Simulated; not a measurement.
# Calculated records

```xyz
2
Lattice="0.000 2.187 2.187 2.187 0.000 2.187 2.187 2.187 0.000" Properties=species:S:1:pos:R:3 pbc="T T T" subject="TaN (Fm-3m): relaxing the cell for a phonon run" method="DFT PBEsol, scalar-relativistic, plane waves, PAW; PAW set soft_1" program="unnamed code" settings_of_one_run="cutoff 420 eV, 16×16×16 k-mesh, Methfessel-Paxton occupations, smearing width 0.2 eV, PAW set soft 1" cost="3 runs, 6.7 s in all on 4 threads of Arm Neoverse V1, shared host (the runs of this entry)" notes="Spin-orbit coupling is left out, which can matter for the heavy elements here. The PAW files were made for PBE and serve the other functionals too." space_group_after_relaxation_within_0p01_a="Fm-3m" lattice_constant_a="4.375 Å" lattice_constant_b="4.375 Å" lattice_constant_c="4.375 Å" volume_per_atom="10.5 Å³"
Ta    2.187    2.187    2.187
N     0.000    0.000    0.000
```

[Logs are printed without paths, hosts, clocks, repeated set-up lines and the standing remarks that a program may print on its own settings, such as how far it seeks lower states.]

[Hosts, paths, dates, database ids (printed as entryN), source tags and the programs' standing remarks are cut or masked in the printed files.]
